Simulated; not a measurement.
# Cl_F in LiF (Fm-3m), charge 0, part 2 of 2

How does the lattice of LiF (Fm-3m) respond to Cl_F at charge 0, and which states lie at the filling edge? The model is a cell of 54 host atoms with 1 F taken out and 1 Cl put in.

Plane-wave PAW DFT, PBEsol; relaxation and single points of a defect supercell.

So far: The starting structure; Relaxation, PBEsol.

## (3) Single point

Level of this step: plane-wave PAW DFT, PBEsol; single point of a neutral defect supercell on the structure relaxed with PBEsol; PAW set soft_1.

The relaxed structure is kept and the sampling changed to a 2×2×2 shifted mesh. This run also reports how far each state near the gap is spread.

The sampling is now a 2×2×2 shifted mesh.

Contents of q0.point/input.yaml:

```yaml
crystal:
  checkpoint: "../q0.relax.run"
  host: checkpoint
basis:
  ecutwfc: 420
  xc_grid: 2
hamiltonian:
  xc: pbesol
  pseudopotentials: { kind: paw, paw: { folder: soft_1 }, xc_functional: pbe }
kpoints:
  mp_grid: { grid: [2, 2, 2], shift: [0.5, 0.5, 0.5] }
scf:
  occupations: { method: fermi_dirac, width: 0.01 }
  max_iter: 100
output:
  forces: true
  eigenvalues: true
  charged_corrections:
    epsilon: 2.09
    static_epsilon: 9.46
    defect_position: [0.5, 0.5, 0.5]
  eigenstates: { localisation: true }
  populations: true
  band_densities: [{ bands: [v1, v1] }, { bands: [c1, c1] }]
  write_density: true
  write_potential: true
  volumetric_format: npy
checkpoint:
  read: "../q0.relax.run"
  write: "../q0.point.run"
  compress: false
  write_wavefunctions: false
  write_every: 100000
```

Launch:

```console
dft run input.yaml --threads 4 --pin off --max-ram 7536MiB --backend cpu --events-out ev --progress --plain --runs-dir out
```

Numbers of over 12 decimals in the logs are rounded to 6 here.

The program printed:

```text
[...]
crystal.checkpoint: the structure is that of <dir>, a `relax` run, at its step 5: its result, under pbesol at a charge of 0 e; 54 atoms read, 0 with a starting moment; crystal.structure_sha256 for this input is
[...]
Crystal: 54 atoms, lattice volume = 434.138 Å³
Basis set: ecut = 420 eV, 8441 PW (Γ), exchange–correlation on 120×120×120 points (8 copies of the dense FFT grid, shifted against one another)
Bands: 189, of which v1, the nominal top of the filled ones, is band 135 counted from 1 (134 counted from 0)
Symmetry: 1 space group operations
[...]
k-points: 4 of 8 (time reversal used)
[...]
SCF iter   6: F=-27436.588185 eV  HF=-27436.588185 eV  |F-HF|=1.00e-9  |Δ(HF+E_count)|=   2.70e-8  Δρ=2.72e-6  dr2=1.70e-8  ethr=3.70e-11  ⟨swp⟩=15.0  Hψ=5749  notcnv=0
SCF 1 converged in 6 iterations: F = -27436.588185 eV  dr2 = 1.70e-8
[...]
SCF converged after 6 iterations
Free energy (F): -27436.588185 eV
[...]
Internal energy: -27436.588185 eV  (E = F + TS)
E sigma→0 (E₀):  -27436.588185 eV
Fermi energy:    6.520069 eV
[...]
--- Forces (eV/Å), atoms counted from 1 ---
  atom   1  Li    -0.00016078    -0.00056033    -0.00055648
  atom   2  F     -0.00043027    -0.00048566    -0.00041654
  [... 23 atoms left out ...]
  atom  26  F     -0.00349787    -0.00322653     0.00045913
  [... 1 atom left out ...]
  atom  28  Cl     0.00100032    -0.00047764     0.00020631
  atom  29  Li    -0.00038880     0.00277741    -0.00166831
  [... 2 atoms left out ...]
  atom  32  F      0.00050457    -0.00318851     0.00409827
  atom  33  Li    -0.00210831    -0.00239655    -0.00171032
  [... 1 atom left out ...]
  atom  35  Li     0.00259936    -0.00015589     0.00109073
  [... 8 atoms left out ...]
  atom  44  F     -0.00313826    -0.00020417     0.00418172
  atom  45  Li    -0.00152027     0.00096750    -0.00111413
  [... 1 atom left out ...]
  atom  47  Li     0.00024091     0.00161478     0.00258329
  [... 3 atoms left out ...]
  atom  51  Li    -0.00134557    -0.00026655     0.00218814
  [... 3 atoms left out ...]
  max |Σ_I F_I| component: 2.32e-6 eV/Å
--- Band table (eV) ---
[...]
[... further k-points left out ...]
--- Löwdin populations: 54 sites ---
  site symbol       q [e]
     0     Li      2.2194
     1      F      7.7193
  [... 23 atoms left out ...]
    25      F      7.7212
  [... 1 atom left out ...]
    27     Cl      7.5744
    28     Li      2.2387
  [... 2 atoms left out ...]
    31      F      7.7213
    32     Li      2.2387
  [... 1 atom left out ...]
    34     Li      2.2387
  [... 8 atoms left out ...]
    43      F      7.7213
    44     Li      2.2387
  [... 1 atom left out ...]
    46     Li      2.2387
  [... 3 atoms left out ...]
    50     Li      2.2387
  [... 3 atoms left out ...]
  spilling = 0.006007 (of n_electrons = 270.000000)
--- Band densities, each state counted as filled ---
  window                                       electrons  max residual (eV)  cut levels
  bands: [v1, v1]                               2.000000             1.8e-9           1
  bands: [c1, c1]                               2.000000             3.9e-5           0
```

It took 32 s on 4 threads of Arm Neoverse V1, shared host; peak memory 1.8 GiB.

Under PBEsol at a 2×2×2 shifted mesh the largest force component on this structure is 0.00 eV/Å.

From eigenstates.tsv, first k-point; energies on the run's zero. The participation number counts the atoms that a state is spread over, of 54; bands count from 0.

```
spin  band  energy (eV)  occupation  participation  largest share on  share
both   129        1.135        2.00           13.9                F2   0.12
both   130        1.176        2.00           21.4               F22   0.07
both   131        1.177        2.00           21.2               F26   0.07
both   132        2.219        2.00            3.1              Cl28   0.55
both   133        2.348        2.00            3.3              Cl28   0.52
both   134        2.348        2.00            3.3              Cl28   0.52
both   135       10.685        0.00           52.5                F6   0.02
both   136       11.611        0.00           45.5              Cl28   0.04
both   137       11.759        0.00           46.3              Li27   0.03
both   138       11.881        0.00           37.7              Cl28   0.07
both   139       11.881        0.00           37.7              Cl28   0.07
```

Under PBEsol at the first k-point of a 2×2×2 shifted mesh, the highest filled state is spread over 3 of 54 atoms, and the lowest empty one, 8.34 eV above it, is spread over 53 of 54 atoms.

Löwdin populations of the atoms near the centre, and their excess over far atoms of the same element, which can also hold differences between inequivalent host sites (the log counts sites from 0):

```
atom  distance from the centre (Å)  electrons  excess
Cl28                          0.00      7.574       -
Li33                          2.19      2.239   0.018
Li45                          2.19      2.239   0.018
Li51                          2.19      2.239   0.018
Li29                          2.19      2.239   0.018
Li35                          2.19      2.239   0.018
Li47                          2.19      2.239   0.018
 F26                          2.89      7.721   0.002
```

Smooth density of the highest filled band in the ac plane at fractional y = 0.500, through the centre, with atoms of F and Cl within 0.45 Å of it.

Ten steps, logarithmic in the rise over the least value, from '0' (0.00 Å⁻³) to '9' (0.35 Å⁻³), each cell a mean:
```
122100000011000000000000
135510000013210000000000
137841000014520000010000
025775200014530000011000
000388410014630000001100
000156300001330000000000
000012102221000000000000
000000024553200000000000
000000135776420000000000
000000136899642000000000
013231025899754200333210
014564114688676420365520
013445201466899631144431
000101100136899752011111
000000000014688752000000
000000000001456542000000
000000000000123320010000
000000000012101101342000
000100000015410002685100
000110000004630001587410
000011000014520000137851
000000000002430000005752
000000000001110000002332
000000000000000000000111
```
Columns run along a (8.5 Å), rows up along c (8.5 Å). Atoms in or near the plane, at fractional coordinates: F at (0.17, 0.17), F at (0.16, 0.50), F at (0.16, 0.84), F at (0.50, 0.16), Cl at (0.50, 0.50), F at (0.50, 0.84), F at (0.84, 0.16), F at (0.84, 0.50), F at (0.83, 0.83).

Smooth density of the lowest empty band in the ac plane at fractional y = 0.500, through the centre, with atoms of F and Cl within 0.45 Å of it.

Ten steps, logarithmic in the rise over the least value, from '_' (0.03 × 1e-2 Å⁻³) to '@' (4.68 × 1e-2 Å⁻³), each cell a mean:
```
--::::--==++++++==--::::--==========--====++++==
--__--==::==++++==::::--::::==++==::..--::==++++
==..**%%##::==++==::++%%##----====::==%%##--==++
++--++@@@@++::====--==%%@@##::==++--==@@@@##::==
++==::**##++..--====..++####::==++==::**@@%%--==
++++==::::::__::------..::--..--++++==::====..--
++++++==--....::::----::....::==++++++==--::::==
++++++++==--::::........::::--====++++++++======
====--======--::________..::--======--======++==
--....::::----::__::====::__::----::..::::--====
--..++##++..::::__::++++==--__::::..--####--::==
--..**@@%%==..::....==++====::..::..::##@@##::--
==----##%%**..::::..::==++++==__..::..++%%%%--::
====--::====..::--::__::==++==__..----..==++::::
========--::::--==--::....::::__..----==--::::--
======++++==========--::..______..::--==========
++==----==++++++==--::::::::::::::::::--==++++++
++::..--::==++++==::......::----::..__..::==++++
++::++##**::==++==::==**==..--==--..::++++::==++
++--++@@@@**::==++--++%%%%++::====--::##@@##::==
++==--##@@##----++==::##@@##::==++==::**@@%%==--
==++==--++++..--====----++++..--++++==::++**--::
==++++==--::::========--......==++++++==--..__::
======++++++++++========------==++++++++++==----
```
Columns run along a (8.5 Å), rows up along c (8.5 Å). Atoms in or near the plane, at fractional coordinates: F at (0.17, 0.17), F at (0.16, 0.50), F at (0.16, 0.84), F at (0.50, 0.16), Cl at (0.50, 0.50), F at (0.50, 0.84), F at (0.84, 0.16), F at (0.84, 0.50), F at (0.83, 0.83).

Electrostatic potential energy in the ac plane at fractional y = 0.500, through the centre, with atoms of F and Cl within 0.45 Å of it. With pseudopotentials it is smooth inside the atoms' cores, unlike the true potential.

Ten even steps from '_' (-39 eV) to '@' (8 eV), each cell a mean:
```
@@@@@@@@@@@@@@@@@@@@@@@@@@@@@@@@@@@@@@@@@@@@@@@@
@@@@****%%@@@@@@@@@@##++##@@@@@@@@@@##**%%@@@@@@
@@%%--..::##@@@@@@@@==..::**@@@@@@@@==..--##@@@@
@@@@==____--@@@@@@@@++____::%%@@@@@@++____--%%@@
@@@@%%::__::##@@@@@@%%--__..**@@@@@@%%::__..**@@
@@@@@@%%++++%%@@@@@@@@@@**++%%@@@@@@@@%%++==##@@
@@@@@@@@@@@@@@@@@@@@@@@@@@@@@@@@@@@@@@@@@@@@@@@@
@@@@@@@@@@@@@@@@@@@@@@@@@@@@@@@@@@@@@@@@@@@@@@@@
@@@@@@@@@@@@@@@@@@@@%%%%@@@@@@@@@@@@@@@@@@@@@@@@
@@@@####@@@@@@@@@@##==--**%%@@@@@@@@%%**%%@@@@@@
@@%%--..--%%@@@@@@**..__..==%%@@@@@@++..::**@@@@
@@@@==____==@@@@@@##::____..**@@@@@@**____::##@@
@@@@##::__::%%@@@@@@++..____--%%@@@@@@--__..++@@
@@@@@@##====%%@@@@@@%%++::..==%%@@@@@@%%++==##@@
@@@@@@@@@@@@@@@@@@@@@@@@##**##@@@@@@@@@@@@@@@@@@
@@@@@@@@@@@@@@@@@@@@@@@@@@@@@@@@@@@@@@@@@@@@@@@@
@@@@@@@@@@@@@@@@@@@@@@@@@@@@@@@@@@@@@@@@@@@@@@@@
@@@@%%##%%@@@@@@@@@@%%%%@@@@@@@@@@@@%%##@@@@@@@@
@@@@==..::##@@@@@@@@==::==%%@@@@@@@@++::--##@@@@
@@@@++____::%%@@@@@@==____--@@@@@@@@++____::%%@@
@@@@%%--__..##@@@@@@##::__..##@@@@@@%%::__..**@@
@@@@@@%%++==%%@@@@@@@@##==--##@@@@@@@@%%==--**@@
@@@@@@@@@@@@@@@@@@@@@@@@@@%%@@@@@@@@@@@@@@%%@@@@
@@@@@@@@@@@@@@@@@@@@@@@@@@@@@@@@@@@@@@@@@@@@@@@@
```
Columns run along a (8.5 Å; values clipped at the 3rd and 97th percentile), rows up along c (8.5 Å). Atoms in or near the plane, at fractional coordinates: F at (0.17, 0.17), F at (0.16, 0.50), F at (0.16, 0.84), F at (0.50, 0.16), Cl at (0.50, 0.50), F at (0.50, 0.84), F at (0.84, 0.16), F at (0.84, 0.50), F at (0.83, 0.83).

From the caveats of place-levels on the PBEsol run of this state at a 2×2×2 shifted mesh, each cut to its opening words:

- charge 0: its alignment with the host at atomic sites is doubtful: the cell is too small to show whether the defect's potential has decayed: take a larger one

## (4) Outcome

```yaml
charge: 0
total_moment: none, the run has no spin polarisation
energy_gained_in_the_first_finished_relaxation_of_this_state_as_set_up: 1.32 eV, from the randomly displaced start
largest_displacement_from_the_ideal_sites: 0.19 Å
neighbours_of_cl28: Li 2.19, Li 2.19, Li 2.19, Li 2.19, Li 2.19, Li 2.19 Å
move_of_cl28_off_its_site: 0.00 Å
highest_filled_state_at_the_first_k_point: spread over 3 of 54 atoms
lowest_empty_state_at_the_first_k_point: 8.34 eV above it, spread over 53 of 54 atoms
```

**Reading.** At charge 0 the cell relaxes by 1.32 eV from its start (a figure that depends in part on that start) in its first finished relaxation; after the last one (PBEsol) atoms stand up to 0.19 Å from the ideal sites; at the first k-point the highest filled state is spread over 3 of 54 atoms and the lowest empty one lies 8.34 eV above it. place-levels (PBEsol) holds charge 0 at 0 μB, and puts (+1/0) at 0.44 eV and (0/−1) at 9.13 eV (with band filling) above the valence top, with a gap of 9.06 eV. The energy fell by 1.323 eV from the randomly displaced start; against the sites as typed, Li45 ends farthest off, by 0.19 Å. Keep in mind: the images are only 8.5 Å apart; PBEsol makes the gap too small and tends to spread out bound carriers.

[Logs are printed without paths, hosts, clocks, repeated set-up lines and the standing remarks that a program may print on its own settings, such as how far it seeks lower states.]

[Hosts, paths, dates, database ids (printed as entryN), source tags and the programs' standing remarks are cut or masked in the printed files.]

[A defect's name tells the site on which it was built; relaxed atoms can leave that site.]

[For some hosts the program warned that the k-mesh of the response run may be too coarse for force constants and the static dielectric constant; such warnings are not shown here.]
